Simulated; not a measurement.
# Charge state −1 of Li_i (6-fold void) in LiLaO2 (P2_1/c)

Wanted: the geometry of Li_i (6-fold void) at charge −1 in LiLaO2 (P2_1/c), and the states that it brings. We take a cell of 64 host atoms with 1 Li put in.

Program: an electronic-structure code. Level of theory: plane-wave PAW DFT, PBEsol; relaxation and single points of a defect supercell at fixed charge in a uniform background. Results are calculated unless marked as measured.

## (1) Starting point

The cell holds 65 atoms: 17 Li, 16 La and 32 O. Its edges and angles: a = 10.981 Å, b = 9.563 Å, c = 10.981 Å, α = 111.2°, β = 111.8°, γ = 111.1°. It derives from LiLaO2 (space group P2_1/c). Nearest the centre at fractional (0.166, 0.562, 0.500): Li65 at 0.00 Å, Li5 at 2.01 Å, O61 at 2.02 Å, O34 at 2.03 Å, La22 at 2.04 Å, O46 at 2.05 Å, La17 at 2.09 Å, O43 at 2.55 Å. The cell carries charge −1.

Screening for the image-charge correction: ε∞ = (4.50, 4.58, 4.51), ε0 = principal values (19.87, 20.07, 24.42), computed on the host (DFPT, PBEsol).

The cell's shortest repeat is 9.6 Å.

## (2) Relaxation, PBEsol

Each atom starts 0.05 Å or so off its site in a random direction. Forces are taken at one point at (¼, ¼, ¼). The cell holds 1 electron more than the neutral one, with a uniform background that keeps it neutral on the whole.

A first try with fixed occupations did not converge (100 cycles in all, 46 s). This run has a Fermi–Dirac width of 0.01 eV.

qm1.relax_smeared/input.yaml reads:

```yaml
crystal:
  lattice:
    - [-7.10172383, 6.15869257, 5.67639954]
    - [4.55785073, -6.15869257, 5.72242795]
    - [7.10172383, 6.15869257, -5.67639954]
  atoms:
    - { symbol: Li, position: [0.33570452, 0.3238903, 0.34722589] }
    - { symbol: Li, position: [0.33570452, 0.8238903, 0.84722589] }
    - { symbol: Li, position: [0.83570452, 0.3238903, 0.84722589] }
    - { symbol: Li, position: [0.83570452, 0.8238903, 0.34722589] }
    - { symbol: Li, position: [0.02333559, 0.4261097, 0.26181421] }
    - { symbol: Li, position: [0.02333559, 0.9261097, 0.76181421] }
    - { symbol: Li, position: [0.52333559, 0.4261097, 0.76181421] }
    - { symbol: Li, position: [0.52333559, 0.9261097, 0.26181421] }
    - { symbol: Li, position: [0.16429548, 0.1761097, 0.65277411] }
    - { symbol: Li, position: [0.16429548, 0.6761097, 0.15277411] }
    - { symbol: Li, position: [0.66429548, 0.1761097, 0.15277411] }
    - { symbol: Li, position: [0.66429548, 0.6761097, 0.65277411] }
    - { symbol: Li, position: [0.47666441, 0.0738903, 0.73818579] }
    - { symbol: Li, position: [0.47666441, 0.5738903, 0.23818579] }
    - { symbol: Li, position: [0.97666441, 0.0738903, 0.23818579] }
    - { symbol: Li, position: [0.97666441, 0.5738903, 0.73818579] }
    - { symbol: La, position: [0.31346854, 0.49787746, 0.61403179] }
    - { symbol: La, position: [0.31346854, 0.99787746, 0.11403179] }
    - { symbol: La, position: [0.81346854, 0.49787746, 0.11403179] }
    - { symbol: La, position: [0.81346854, 0.99787746, 0.61403179] }
    - { symbol: La, position: [0.11615433, 0.25212254, 0.06559107] }
    - { symbol: La, position: [0.11615433, 0.75212254, 0.56559107] }
    - { symbol: La, position: [0.61615433, 0.25212254, 0.56559107] }
    - { symbol: La, position: [0.61615433, 0.75212254, 0.06559107] }
    - { symbol: La, position: [0.18653146, 0.00212254, 0.38596821] }
    - { symbol: La, position: [0.18653146, 0.50212254, 0.88596821] }
    - { symbol: La, position: [0.68653146, 0.00212254, 0.88596821] }
    - { symbol: La, position: [0.68653146, 0.50212254, 0.38596821] }
    - { symbol: La, position: [0.38384567, 0.24787746, 0.93440893] }
    - { symbol: La, position: [0.38384567, 0.74787746, 0.43440893] }
    - { symbol: La, position: [0.88384567, 0.24787746, 0.43440893] }
    - { symbol: La, position: [0.88384567, 0.74787746, 0.93440893] }
    - { symbol: O, position: [0.12729314, 0.05250471, 0.16469353] }
    - { symbol: O, position: [0.12729314, 0.55250471, 0.66469353] }
    - { symbol: O, position: [0.62729314, 0.05250471, 0.66469353] }
    - { symbol: O, position: [0.62729314, 0.55250471, 0.16469353] }
    - { symbol: O, position: [0.11218881, 0.19749529, 0.82478842] }
    - { symbol: O, position: [0.11218881, 0.69749529, 0.32478842] }
    - { symbol: O, position: [0.61218881, 0.19749529, 0.32478842] }
    - { symbol: O, position: [0.61218881, 0.69749529, 0.82478842] }
    - { symbol: O, position: [0.37270686, 0.44749529, 0.83530647] }
    - { symbol: O, position: [0.37270686, 0.94749529, 0.33530647] }
    - { symbol: O, position: [0.87270686, 0.44749529, 0.33530647] }
    - { symbol: O, position: [0.87270686, 0.94749529, 0.83530647] }
    - { symbol: O, position: [0.38781119, 0.30250471, 0.17521158] }
    - { symbol: O, position: [0.38781119, 0.80250471, 0.67521158] }
    - { symbol: O, position: [0.88781119, 0.30250471, 0.67521158] }
    - { symbol: O, position: [0.88781119, 0.80250471, 0.17521158] }
    - { symbol: O, position: [0.08328271, 0.18499896, 0.47130777] }
    - { symbol: O, position: [0.08328271, 0.68499896, 0.97130777] }
    - { symbol: O, position: [0.58328271, 0.18499896, 0.97130777] }
    - { symbol: O, position: [0.58328271, 0.68499896, 0.47130777] }
    - { symbol: O, position: [0.28630881, 0.06500104, 0.64828375] }
    - { symbol: O, position: [0.28630881, 0.56500104, 0.14828375] }
    - { symbol: O, position: [0.78630881, 0.06500104, 0.14828375] }
    - { symbol: O, position: [0.78630881, 0.56500104, 0.64828375] }
    - { symbol: O, position: [0.41671729, 0.31500104, 0.52869223] }
    - { symbol: O, position: [0.41671729, 0.81500104, 0.02869223] }
    - { symbol: O, position: [0.91671729, 0.31500104, 0.02869223] }
    - { symbol: O, position: [0.91671729, 0.81500104, 0.52869223] }
    - { symbol: O, position: [0.21369119, 0.43499896, 0.35171625] }
    - { symbol: O, position: [0.21369119, 0.93499896, 0.85171625] }
    - { symbol: O, position: [0.71369119, 0.43499896, 0.85171625] }
    - { symbol: O, position: [0.71369119, 0.93499896, 0.35171625] }
  supercell: [1, 1, 1]
  defects:
    - { interstitial: { symbol: Li, position: [0.165651, 0.562447, 0.500362] } }
total_charge: -1
basis:
  ecutwfc: 420
  xc_grid: 2
hamiltonian:
  xc: pbesol
kpoints:
  mp_grid: { grid: [1, 1, 1], shift: [0.25, 0.25, 0.25] }
scf:
  occupations: { method: fermi_dirac, width: 0.01 }
  max_iter: 100
output:
  forces: true
  charged_corrections:
    epsilon: [4.5, 4.58, 4.51]
    static_epsilon: [[20.94, 0.0, 1.74], [0.0, 19.87, 0.0], [1.74, 0.0, 23.55]]
relax:
  f_tol: 0.02
  max_steps: 80
  random_displacement: { amplitude: 0.05, seed: 374 }
checkpoint:
  write: "../qm1.relax_smeared.run"
  compress: false
  write_wavefunctions: true
  write_every: 100000
```

Command:

```bash
$ dft run input.yaml --threads 4 --pin off --max-ram 7536MiB --backend cpu --events-out ev --progress --plain --runs-dir out
```

Numbers of over 12 decimals in the logs are rounded to 6 here.

What it wrote:

```text
[... repeated set-up lines and file paths are left out, and long positions are rounded to six places ...]
Engine: dft, aarch64-unknown-linux-gnu
Pseudopotentials: kind: paw
Pseudopotential: Li, paw, valence charge 3, recommended cutoff 420 eV (normal), Li.paw
Pseudopotential: La, paw, valence charge 11, recommended cutoff 420 eV (normal), La.paw
Pseudopotential: O, paw, valence charge 6, recommended cutoff 420 eV (normal), O.paw
Functional definition: PBEsol
  exchange = pbesol_x
  correlation = pbesol_c
Crystal: 65 atoms, lattice volume = 819.245 Å³
Basis set: ecut = 420 eV, 16015 PW (Γ), exchange–correlation on 150×128×150 points (8 copies of the dense FFT grid, shifted against one another)
Bands: 275, of which v1, the nominal top of the filled ones, is band 210 counted from 1 (209 counted from 0)
Symmetry: 1 space group operations
k-points: 1
Non-local potential: Li, projectors of the file, l = 0: 3, l = 1: 2, l = 2: 1
Non-local potential: La, projectors of the file, l = 0: 3, l = 1: 2, l = 2: 2, l = 3: 3
Non-local potential: O, projectors of the file, l = 0: 2, l = 1: 2, l = 2: 1
PAW form: soft (Blöchl's): semilocal exchange-correlation on the pseudo side does not see the compensation charge
PAW frozen core: La, regenerated for the run's functional, and the local potential with it (the file was generated under x = pbe(κ = 0.804, μ = 0.219515), c = pbe(β = 0.066725))
PAW frozen core: O, regenerated for the run's functional, and the local potential with it (the file was generated under x = pbe(κ = 0.804, μ = 0.219515), c = pbe(β = 0.066725))
PAW one-centre angular grid: Li, 110 points (default); XC on 64 Gauss nodes
PAW one-centre angular grid: La, 590 points (default); XC on 64 Gauss nodes
PAW one-centre angular grid: O, 110 points (default); XC on 64 Gauss nodes
Initial density: superposition of atomic densities (neutral atoms scaled as one to the charged cell's electrons: chi_scale 0, normalization atom), corrected by the library's trained network
Initial wavefunctions: pseudopotential atomic-orbital guess
Functional: x = pbesol(κ = 0.804, μ = 0.123457), c = pbesol(β = 0.046)
SCF iter   1: F=—  HF=-120062.724954 eV  |F-HF|=—  |Δ(HF+E_count)|=         —  Δρ=2.53e-2  dr2=7.99e0  ethr=1.77e-3  ⟨swp⟩=9.0  Hψ=995  notcnv=0  defer=47
preconditioner: auto → Resta (q_TF=auto, 2.441 Å⁻¹)  ε∞=5.1  [insulator: Δε(μ)=0.107 eV  Ē_g=12.066 eV  σ=0.010 eV  W_gap=0.99  n_scr=206 (ndim 8)  ℏωp=24.4 eV  f_vac=0.000  D(μ)=1.88/eV (n_scr^D=0)  ε∞_Penn≈5.1]
SCF iter   2: F=—  HF=-120061.549009 eV  |F-HF|=—  |Δ(HF+E_count)|=    1.18e0  Δρ=7.38e-3  dr2=1.21e0  ethr=1.77e-3  ⟨swp⟩=3.0  Hψ=427  notcnv=0  defer=58
SCF iter   3: F=—  HF=-120061.448474 eV  |F-HF|=—  |Δ(HF+E_count)|=   1.01e-1  Δρ=4.00e-3  dr2=3.34e-1  ethr=2.89e-4  ⟨swp⟩=3.0  Hψ=230  notcnv=0  defer=58
SCF iter   4: F=—  HF=-120061.432228 eV  |F-HF|=—  |Δ(HF+E_count)|=   1.62e-2  Δρ=1.90e-3  dr2=5.25e-2  ethr=7.95e-5  ⟨swp⟩=2.0  Hψ=225  notcnv=0  defer=58
SCF iter   5: F=—  HF=-120061.431631 eV  |F-HF|=—  |Δ(HF+E_count)|=   5.97e-4  Δρ=1.46e-3  dr2=5.47e-2  ethr=1.25e-5  ⟨swp⟩=3.0  Hψ=415  notcnv=0  defer=58
SCF iter   6: F=—  HF=-120061.429419 eV  |F-HF|=—  |Δ(HF+E_count)|=   2.21e-3  Δρ=7.57e-4  dr2=1.27e-2  ethr=1.25e-5  ⟨swp⟩=2.0  Hψ=225  notcnv=0  defer=58
SCF iter   7: F=—  HF=-120061.428791 eV  |F-HF|=—  |Δ(HF+E_count)|=   6.28e-4  Δρ=3.11e-4  dr2=2.31e-3  ethr=3.02e-6  ⟨swp⟩=2.0  Hψ=413  notcnv=0  defer=58
SCF iter   8: F=—  HF=-120061.428919 eV  |F-HF|=—  |Δ(HF+E_count)|=   1.28e-4  Δρ=2.54e-4  dr2=1.97e-3  ethr=5.51e-7  ⟨swp⟩=2.0  Hψ=277  notcnv=0  defer=58
SCF iter   9: F=—  HF=-120061.428877 eV  |F-HF|=—  |Δ(HF+E_count)|=   4.21e-5  Δρ=1.13e-4  dr2=4.05e-4  ethr=4.70e-7  ⟨swp⟩=2.0  Hψ=218  notcnv=0  defer=58
SCF iter  10: F=—  HF=-120061.428866 eV  |F-HF|=—  |Δ(HF+E_count)|=   1.06e-5  Δρ=2.76e-5  dr2=1.50e-5  ethr=9.65e-8  ⟨swp⟩=2.0  Hψ=219  notcnv=0  defer=58
SCF iter  11: F=-120061.428865 eV  HF=-120061.428866 eV  |F-HF|=1.17e-6  |Δ(HF+E_count)|=   4.22e-7  Δρ=8.54e-6  dr2=1.77e-6  ethr=2.38e-9  ⟨swp⟩=4.0  Hψ=703  notcnv=0
SCF 1 converged in 11 iterations: F = -120061.428865 eV  dr2 = 1.77e-6
  greatest PAW one-centre occupation: 1.001 electrons in one spin orbital (limit 2), on the Li atom at site 64 (counted from 0), in its partial waves of l = 0
relax step   1: F+E_penalty+E_count = -120061.42886470 eV  Δ(F+E_penalty+E_count) = +0.000e0 eV  max|allowed force component| = 4.956e0 eV/Å  Δτ_max = 0.0000 Å  (11 SCF iters, dr2 threshold 1.00e-5 eV, accepted)
[... the SCF cycles and remarks between the steps are left out from here to the last step ...]
relax step   2: F+E_penalty+E_count = -120063.26407399 eV  Δ(F+E_penalty+E_count) = -1.835e0 eV  max|allowed force component| = 1.606e0 eV/Å  Δτ_max = 0.1950 Å  (9 SCF iters, dr2 threshold 1.00e-4 eV, accepted)
relax step   3: F+E_penalty+E_count = -120063.73367376 eV  Δ(F+E_penalty+E_count) = -4.696e-1 eV  max|allowed force component| = 7.805e-1 eV/Å  Δτ_max = 0.2000 Å  (7 SCF iters, dr2 threshold 1.00e-4 eV, accepted)
relax step   4: F+E_penalty+E_count = -120064.05275972 eV  Δ(F+E_penalty+E_count) = -3.191e-1 eV  max|allowed force component| = 4.416e-1 eV/Å  Δτ_max = 0.2000 Å  (7 SCF iters, dr2 threshold 6.39e-5 eV, accepted)
relax step   5: F+E_penalty+E_count = -120064.25516508 eV  Δ(F+E_penalty+E_count) = -2.024e-1 eV  max|allowed force component| = 3.124e-1 eV/Å  Δτ_max = 0.2000 Å  (7 SCF iters, dr2 threshold 4.61e-5 eV, accepted)
relax step   6: F+E_penalty+E_count = -120064.35231208 eV  Δ(F+E_penalty+E_count) = -9.715e-2 eV  max|allowed force component| = 3.332e-1 eV/Å  Δτ_max = 0.1950 Å  (7 SCF iters, dr2 threshold 3.12e-5 eV, accepted)
relax step   7: F+E_penalty+E_count = -120064.42123904 eV  Δ(F+E_penalty+E_count) = -6.893e-2 eV  max|allowed force component| = 3.932e-1 eV/Å  Δτ_max = 0.0983 Å  (6 SCF iters, dr2 threshold 5.56e-5 eV, accepted)
relax step   8: F+E_penalty+E_count = -120064.55513654 eV  Δ(F+E_penalty+E_count) = -1.339e-1 eV  max|allowed force component| = 4.324e-1 eV/Å  Δτ_max = 0.1950 Å  (6 SCF iters, dr2 threshold 1.00e-4 eV, accepted)
relax step   9: F+E_penalty+E_count = -120064.68131269 eV  Δ(F+E_penalty+E_count) = -1.262e-1 eV  max|allowed force component| = 3.270e-1 eV/Å  Δτ_max = 0.1919 Å  (6 SCF iters, dr2 threshold 1.00e-4 eV, accepted)
relax step  10: F+E_penalty+E_count = -120064.79241614 eV  Δ(F+E_penalty+E_count) = -1.111e-1 eV  max|allowed force component| = 2.895e-1 eV/Å  Δτ_max = 0.1923 Å  (6 SCF iters, dr2 threshold 6.12e-5 eV, accepted)
[...]
relax step  48: F+E_penalty+E_count = -120065.78292131 eV  Δ(F+E_penalty+E_count) = -2.437e-2 eV  max|allowed force component| = 1.269e-1 eV/Å  Δτ_max = 0.0752 Å  (6 SCF iters, dr2 threshold 5.16e-5 eV, accepted)
relax step  49: F+E_penalty+E_count = -120065.71720581 eV  Δ(F+E_penalty+E_count) = +6.572e-2 eV  max|allowed force component| = 5.638e-1 eV/Å  Δτ_max = 0.2000 Å  (8 SCF iters, dr2 threshold 5.03e-6 eV, rejected (line search))
relax step  50: F+E_penalty+E_count = -120065.80675383 eV  Δ(F+E_penalty+E_count) = -2.383e-2 eV  max|allowed force component| = 6.123e-2 eV/Å  Δτ_max = 0.0922 Å  (10 SCF iters, accepted)
relax step  51: F+E_penalty+E_count = -120065.81050928 eV  Δ(F+E_penalty+E_count) = -3.755e-3 eV  max|allowed force component| = 1.227e-1 eV/Å  Δτ_max = 0.0984 Å  (9 SCF iters, dr2 threshold 8.73e-7 eV, accepted)
relax step  52: F+E_penalty+E_count = -120065.82053260 eV  Δ(F+E_penalty+E_count) = -1.002e-2 eV  max|allowed force component| = 5.676e-2 eV/Å  Δτ_max = 0.0260 Å  (6 SCF iters, dr2 threshold 3.50e-6 eV, accepted)
relax step  53: F+E_penalty+E_count = -120065.80056337 eV  Δ(F+E_penalty+E_count) = +1.997e-2 eV  max|allowed force component| = 2.780e-1 eV/Å  Δτ_max = 0.1258 Å  (9 SCF iters, dr2 threshold 6.90e-7 eV, rejected (line search))
relax step  54: F+E_penalty+E_count = -120065.82686065 eV  Δ(F+E_penalty+E_count) = -6.328e-3 eV  max|allowed force component| = 3.691e-2 eV/Å  Δτ_max = 0.0587 Å  (9 SCF iters, accepted)
relax step  55: F+E_penalty+E_count = -120065.82730309 eV  Δ(F+E_penalty+E_count) = -4.424e-4 eV  max|allowed force component| = 4.224e-2 eV/Å  Δτ_max = 0.0275 Å  (8 SCF iters, accepted)
relax step  56: F+E_penalty+E_count = -120065.81925850 eV  Δ(F+E_penalty+E_count) = +8.045e-3 eV  max|allowed force component| = 9.054e-2 eV/Å  Δτ_max = 0.0263 Å  (7 SCF iters, dr2 threshold 7.55e-7 eV, rejected (line search))
SCF iter   1: F=—  HF=-120065.829591 eV  |F-HF|=—  |Δ(HF+E_count)|=         —  Δρ=1.11e-3  dr2=8.76e-3  ethr=2.97e-5  ⟨swp⟩=5.0  Hψ=733  notcnv=0  defer=58
SCF iter   2: F=—  HF=-120065.828391 eV  |F-HF|=—  |Δ(HF+E_count)|=   1.20e-3  Δρ=5.73e-4  dr2=2.14e-3  ethr=2.09e-6  ⟨swp⟩=2.0  Hψ=378  notcnv=0  defer=58
SCF iter   3: F=—  HF=-120065.828150 eV  |F-HF|=—  |Δ(HF+E_count)|=   2.41e-4  Δρ=2.93e-4  dr2=7.73e-4  ethr=5.09e-7  ⟨swp⟩=2.0  Hψ=387  notcnv=0  defer=58
SCF iter   4: F=—  HF=-120065.828015 eV  |F-HF|=—  |Δ(HF+E_count)|=   1.35e-4  Δρ=6.05e-5  dr2=3.39e-5  ethr=1.84e-7  ⟨swp⟩=2.0  Hψ=320  notcnv=0  defer=58
SCF iter   5: F=—  HF=-120065.828106 eV  |F-HF|=—  |Δ(HF+E_count)|=   9.11e-5  Δρ=3.26e-5  dr2=7.97e-6  ethr=8.06e-9  ⟨swp⟩=2.0  Hψ=422  notcnv=0  defer=58
SCF iter   6: F=—  HF=-120065.828106 eV  |F-HF|=—  |Δ(HF+E_count)|=   8.27e-7  Δρ=1.19e-5  dr2=9.86e-7  ethr=1.90e-9  ⟨swp⟩=2.0  Hψ=392  notcnv=0  defer=58
SCF iter   7: F=—  HF=-120065.828106 eV  |F-HF|=—  |Δ(HF+E_count)|=   1.53e-7  Δρ=3.54e-6  dr2=1.30e-7  ethr=2.35e-10  ⟨swp⟩=2.0  Hψ=413  notcnv=0  defer=58
SCF iter   8: F=-120065.828106 eV  HF=-120065.828106 eV  |F-HF|=3.73e-9  |Δ(HF+E_count)|=   2.68e-8  Δρ=1.12e-6  dr2=1.54e-8  ethr=2.38e-11  ⟨swp⟩=5.0  Hψ=701  notcnv=0
SCF 57 converged in 8 iterations: F = -120065.828106 eV  dr2 = 1.54e-8
relax step  57: F+E_penalty+E_count = -120065.82810573 eV  Δ(F+E_penalty+E_count) = -8.026e-4 eV  max|allowed force component| = 9.112e-3 eV/Å  Δτ_max = 0.0124 Å  (8 SCF iters, accepted)
NSCF: frozen V_eff on 1 k-points
the band table was solved once a step of the walk had ended and its energy, with any forces and stress, was formed, with the checks that follow a solve (1301 applications of the Hamiltonian). They found nothing against the state; [...]
SCF converged after 8 iterations
Free energy (F): -120065.828106 eV
Harris-Foulkes:  -120065.828106 eV  (|F-HF|=3.73e-9)
Internal energy: -120065.828105 eV  (E = F + TS)
E sigma→0 (E₀):  -120065.828106 eV
Entropy (-TS):   -0.000000 eV (-0.000 meV/atom)
Fermi energy:    12.542508 eV
--- Per-component energies (eV) ---
  E_band       = -1286.304779
  E_kinetic    = 9121.359757
  E_local      = -16090.335181  (includes V_loc(G=0)·N_el)
  E_nonlocal   = 2557.707865
  E_hartree    = 5588.796433
  E_xc         = -4783.265802
  E_vxc        = -5658.238918  (∫ρ·V_xc dr)
  E_paw        = -90479.065418  (= ΣΔE_a)
  E_vpaw       = -2394.468712  (= ΣTr[D̂ρ^β])
  E_aug_tail   = 0.077749  (compensation charges beyond the density's cutoff)
  E_ewald      = -25984.944873
  E_core_change = 3.841364  (= ΣΔE_core)
  E_smearing   = -0.000000  (= −TS)
  E_closure    = 0.000000  (closes the sum)
  E_deformation_potential = -20.822487  (in the stress; not in F)
  Σ components = -120065.828106   (vs F -120065.828106, Δ=0.00e0)
--- Forces (eV/Å), atoms counted from 1 ---
  atom   1  Li     0.00096480    -0.00001415     0.00404303
  atom   2  Li     0.00005374     0.00219343    -0.00125954
  [... 2 atoms left out ...]
  atom   5  Li    -0.00002384     0.00622706     0.00911254
  [... 11 atoms left out ...]
  atom  17  La    -0.00144758    -0.00194460    -0.00524738
  [... 4 atoms left out ...]
  atom  22  La    -0.00348526    -0.00562478    -0.00409481
  [... 7 atoms left out ...]
  atom  30  La    -0.00271694     0.00036805    -0.00135967
  [... 3 atoms left out ...]
  atom  34  O     -0.00018515     0.00011526     0.00047089
  [... 3 atoms left out ...]
  atom  38  O      0.00385690     0.00121149     0.00338966
  [... 4 atoms left out ...]
  atom  43  O     -0.00048784    -0.00034221    -0.00384732
  [... 2 atoms left out ...]
  atom  46  O      0.00111357    -0.00036764     0.00320877
  [... 14 atoms left out ...]
  atom  61  O      0.00237013     0.00024544     0.00168438
  [... 3 atoms left out ...]
  atom  65  Li     0.00049874    -0.00367328    -0.00388258
  max |Σ_I F_I| component: 2.42e-5 eV/Å
--- Charged-cell corrections in eV (Makov–Payne, q = -1.000 e, ε = [[20.940, 0.000, 1.740], [0.000, 19.870, 0.000], [1.740, 0.000, 23.550]]) ---
  F (periodic)     = -120065.828106  (uncorrected; the corrections below are reported, never added to it)
  E_corr1          = +0.103348  (monopole, q²α_M/2ε̄L, of the cell on which ε is isotropic)
  F Makov-Payne    = -120065.724758  (F + E_corr1; no measured alignment; for a localised charge, not one spread in a band: unchecked)
  no potential alignment in this run, which stands beside a crystal: run the host's input off dft write-host-input, and read the two finished runs by dft place-levels (neither reads a slab, a wire or a sheet, whose cell leaves a vacuum)
--- Band table (eV) ---
  k-point 0: bands = ["-34.0764", "-34.0267", "-33.9397", "-33.8956", [... 267 left out ...] "14.1604", "14.1683", "14.1743", "14.1843"]
--- Relaxed structure (57 steps of the walk, 52 accepted, 0 SCFs on fresh bases) ---
  F+E_penalty+E_count = -120065.82810573 eV   max|allowed force component| = 9.112e-3 eV/Å
  atoms:
    - { symbol: Li, position: [0.392482, 0.397675, 0.378273] }
    - { symbol: Li, position: [0.324990, 0.808141, 0.845184] }
    [... 2 atoms left out ...]
    - { symbol: Li, position: [-0.196118, 0.261500, 0.154551] }
    [... 11 atoms left out ...]
    - { symbol: La, position: [0.313466, 0.493646, 0.613665] }
    [... 4 atoms left out ...]
    - { symbol: La, position: [0.137059, 0.773484, 0.575215] }
    [... 7 atoms left out ...]
    - { symbol: La, position: [0.392352, 0.758236, 0.439662] }
    [... 3 atoms left out ...]
    - { symbol: O, position: [0.134586, 0.556752, 0.673258] }
    [... 3 atoms left out ...]
    - { symbol: O, position: [0.137851, 0.714608, 0.339285] }
    [... 4 atoms left out ...]
    - { symbol: O, position: [0.904964, 0.468378, 0.350352] }
    [... 2 atoms left out ...]
    - { symbol: O, position: [0.391423, 0.792167, 0.677719] }
    [... 14 atoms left out ...]
    - { symbol: O, position: [0.229363, 0.445366, 0.357908] }
    [... 3 atoms left out ...]
    - { symbol: Li, position: [0.061691, 0.472118, 0.284148] }
```

Wall time 8.3 min (4 threads of Arm Neoverse V2, shared host); peak memory 1.6 GiB.

[end of part 1 of 2]

[Logs are printed without paths, hosts, clocks, repeated set-up lines and the standing remarks that a program may print on its own settings, such as how far it seeks lower states.]

[Hosts, paths, dates, database ids (printed as entryN), source tags and the programs' standing remarks are cut or masked in the printed files.]

[A defect's name tells the site on which it was built; relaxed atoms can leave that site.]

[For some hosts the program warned that the k-mesh of the response run may be too coarse for force constants and the static dielectric constant; such warnings are not shown here.]
